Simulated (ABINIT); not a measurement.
## RbCl (Pm-3m): G0W0 in ABINIT against the screening cutoff in the self-energy

Aim: move the screening cutoff in the self-energy of a G0W0 run on RbCl (Pm-3m) over a wide range.

Program: ABINIT 10.8.3. Level of theory: LDA and many-body steps on it, plane waves. Results are calculated unless marked as measured.

Most raw output is cut from this account.

### 1. Set-up

It takes space group Pm-3m (No. 221, cubic). The conventional cell has a = 3.936 Å, b = 3.936 Å, c = 3.936 Å, α = 90.00°, β = 90.00°, γ = 90.00°. Nearest to Rb lie 8 Cl at 3.41 Å. Nearest to Cl lie 8 Rb at 3.41 Å. Farther neighbours and most contacts between anions are not listed.

The cell and positions are those that the Materials Project relaxed with its own functionals (PBE, PBE+U or r2SCAN), kept fixed. This is not the form that RbCl usually takes at ambient conditions.

### 2. Screening, 2×2×2 mesh, 107 bands, screening to 176.9 eV

This step: ABINIT 10.8.3; RPA screening on LDA, plane waves, norm-conserving pseudopotentials.

The RPA dielectric matrix is built and inverted for each q.

run.abi reads:

```
acell 3*1.0 Angstrom
rprim 
  3.935970510000 0.000000000000 0.000000000000
  0.000000000000 3.935970510000 0.000000000000
  0.000000000000 0.000000000000 3.935970510000
ntypat 2
znucl 37 17
natom 2
typat 1 2
xred 
  0.000000000000 0.000000000000 0.000000000000
  0.500000000000 0.500000000000 0.500000000000
pp_dirpath "pseudos"
pseudos "Rb.upf, Cl.upf"
ecut 24
ngkpt 2 2 2
nshiftk 1
shiftk 0 0 0
kptopt 1
chksymbreak 0
istwfk *1
occopt 1
irdwfk 1
optdriver 3
nband 107
ecuteps 6.5
inclvkb 2
awtr 1
symchi 1
indata_prefix "in"
outdata_prefix "out"
tmpdata_prefix "tmp"
```

Run with:

```bash
$ OMP_NUM_THREADS=1 mpirun -n 4 abinit run.abi > log
```

Wall time 3.6 s (4 MPI ranks of Arm Neoverse V2, shared host); peak memory 0.45 GiB.

This step gave:

* ε∞ with local fields, on this mesh, along the program's q direction: 3.130
* the same without local fields: 3.624
* plasma frequency: 19.02 eV
* plane waves in the screening matrix: 341

Local fields lower ε∞ by 14 %. On a Γ-centred mesh this coarse the value itself is usually too large, while a short band sum pulls it down.

### 3. 0.7 Ha

This step: G0W0 on LDA, plane waves, norm-conserving pseudopotentials.

Changes to run.abi since step 2:

```diff
@@ -23,8 +23,17 @@
 irdwfk 1
-optdriver 3
+optdriver 4
 nband 107
-ecuteps 6.5
-inclvkb 2
-awtr 1
-symchi 1
+gwcalctyp 0
+ecutsigx 24
+symsigma 1
+nkptgw 2
+kptgw 
+  0.5000000000 0.5000000000 0.0000000000
+  0.0000000000 0.0000000000 0.0000000000
+bdgw 
+  6 10
+  6 11
+ecuteps 0.7
+irdscr 1
+ppmodel 1
 indata_prefix "in"
```

Wall time 2 s (4 MPI ranks); peak memory 0.11 GiB; 7.9 s of CPU time.

Numbers from this step:

```yaml
g0w0_gap_on_the_points_computed: 7.998 eV
starting_gap_on_the_mesh: 4.524 eV
k_of_the_valence_top: 0.5, 0.5, 0
k_of_the_conduction_bottom: 0, 0, 0
z_at_the_valence_top: 0.868
z_at_the_conduction_bottom: 0.874
least_direct_g0w0_gap_on_the_computed_points: 8.088 eV
```

### 4. 1.3 Ha

Changes to run.abi since step 3:

```diff
@@ -35,3 +35,3 @@
   6 11
-ecuteps 0.7
+ecuteps 1.3
 irdscr 1
```

Wall time 2.1 s (4 MPI ranks); peak memory 0.11 GiB.

This step gave:

- G0W0 gap on the points computed: 7.154 eV
- starting gap on the mesh: 4.524 eV
- k of the valence top: 0.5, 0.5, 0
- k of the conduction bottom: 0, 0, 0
- Z at the valence top: 0.824
- Z at the conduction bottom: 0.858
- least direct G0W0 gap on the computed points: 7.257 eV

### 5. 2.3 Ha

The self-energy is evaluated for the states that the input lists, and the levels follow from it, in one-shot runs by the linearised quasiparticle equation.

Changes to run.abi since step 4:

```diff
@@ -35,3 +35,3 @@
   6 11
-ecuteps 1.3
+ecuteps 2.3
 irdscr 1
```

Elapsed: 2.6 s, on 4 MPI ranks; peak memory 0.11 GiB; 10 s of CPU time.

This step gave:

```
G0W0 gap on the points computed              : 7.224 eV
starting gap on the mesh                     : 4.524 eV
k of the valence top                         : 0.5, 0.5, 0
k of the conduction bottom                   : 0, 0, 0
least direct G0W0 gap on the computed points : 7.317 eV
```

The gap on the mesh goes from 4.52 eV to 7.22 eV, a correction of +2.70 eV.

### 6. 3.2 Ha

Changes to run.abi since step 5:

```diff
@@ -35,3 +35,3 @@
   6 11
-ecuteps 2.3
+ecuteps 3.2
 irdscr 1
```

Wall time 2.7 s (4 MPI ranks); peak memory 0.11 GiB; 10 s of CPU time.

This step gave:

```
G0W0 gap on the points computed              : 7.252 eV
starting gap on the mesh                     : 4.524 eV
k of the valence top                         : 0.5, 0.5, 0
k of the conduction bottom                   : 0, 0, 0
least direct G0W0 gap on the computed points : 7.345 eV
```

Against the run before, the gap moves by +0.028 eV.

### 7. 4.9 Ha

Changes to run.abi since step 6:

```diff
@@ -35,3 +35,3 @@
   6 11
-ecuteps 3.2
+ecuteps 4.9
 irdscr 1
```

Elapsed: 4.4 s, on 4 MPI ranks; peak memory 0.43 GiB.

This step gave:

* G0W0 gap on the points computed: 7.355 eV
* starting gap on the mesh: 4.524 eV
* k of the valence top: 0.5, 0.5, 0
* k of the conduction bottom: 0, 0, 0
* least direct G0W0 gap on the computed points: 7.446 eV

Against the run before, the gap moves by +0.103 eV.

### 8. 6.5 Ha

Changes to run.abi since step 7:

```diff
@@ -35,3 +35,3 @@
   6 11
-ecuteps 4.9
+ecuteps 6.5
 irdscr 1
```

The job ended after 8.3 s (4 MPI ranks; peak memory 0.55 GiB).

Numbers from this step:

```yaml
g0w0_gap_on_the_points_computed: 7.369 eV
starting_gap_on_the_mesh: 4.524 eV
k_of_the_valence_top: 0.5, 0.5, 0
k_of_the_conduction_bottom: 0, 0, 0
least_direct_g0w0_gap_on_the_computed_points: 7.458 eV
```

Against the run before, the gap moves by +0.014 eV.

### 9. The runs together

Times are wall times on 4 MPI ranks of Arm Neoverse V2, shared host, good to a factor of about two. A run's time includes the screening step that it read.

| run | mesh | bands | screening cutoff (eV) | DFT gap (eV) | gap on the mesh (eV) | direct (eV) | ε∞ used | time |
| --- | --- | --- | --- | --- | --- | --- | --- | --- |
| 0.7 Ha | 2×2×2 | 107 | 19 | 4.524 | 7.998 | 8.088 | 3.13 | 5.7 s |
| 1.3 Ha | 2×2×2 | 107 | 35.4 | 4.524 | 7.154 | 7.257 | 3.13 | 5.7 s |
| 2.3 Ha | 2×2×2 | 107 | 62.6 | 4.524 | 7.224 | 7.317 | 3.13 | 6.2 s |
| 3.2 Ha | 2×2×2 | 107 | 87.1 | 4.524 | 7.252 | 7.345 | 3.13 | 6.3 s |
| 4.9 Ha | 2×2×2 | 107 | 133.3 | 4.524 | 7.355 | 7.446 | 3.13 | 8 s |
| 6.5 Ha | 2×2×2 | 107 | 176.9 | 4.524 | 7.369 | 7.458 | 3.13 | 12 s |

### 10. Outcome

| Item | Value |
| --- | --- |
| 0.7 Ha | 7.998 eV |
| 1.3 Ha | 7.154 eV |
| 2.3 Ha | 7.224 eV |
| 3.2 Ha | 7.252 eV |
| 4.9 Ha | 7.355 eV |
| 6.5 Ha | 7.369 eV |
| known limits | not at the basis limit; no spin-orbit coupling; coarse k mesh |

**Reading.** The setting moved: screening cutoff in the self-energy. From 0.7 Ha to 6.5 Ha the gap moves by −0.63 eV, for 2.1 times the time, not steadily: it passes through 7.15 eV. The last step still moves it by +0.014 eV. Bands and screening cutoff are coupled, so a series along one setting does not show full convergence. Bands and cutoff are finite, so the gap is not at the basis limit. The miss can reach some tenths of an eV and take either sign; the mesh is an error of its own. In the G0W0 runs levels were corrected at 2 k points alone, so a gap called «on the mesh» is the least over those, and an edge elsewhere would be missed. The 2×2×2 mesh is coarse for this cell, which bears on the long-range parts of exchange and screening. The many-body steps are scalar-relativistic: spin-orbit coupling is not in them.

[Paths, hosts, dates, memory and timing lines, banners, echoed tables and standing remarks are left out of the program output.]

[Logs are printed without paths, hosts, clocks, repeated set-up lines and the standing remarks that a program may print on its own settings, such as how far it seeks lower states.]

[Runs of the session that timed out or met a known fault of the program may be left out.]

[Hosts, paths, dates, database ids (printed as entryN), source tags and the programs' standing remarks are cut or masked in the printed files.]

[G0W0 gaps are taken among the corrected bands and points alone; a level outside them can change the order at an edge.]

[Where the unnamed code stands beside ABINIT at settings called matched, ABINIT's density can come from a denser mesh and the files from another edition; pairs whose starting gaps differed by over 0.03 eV were left out, so agreement reads better than it is.]
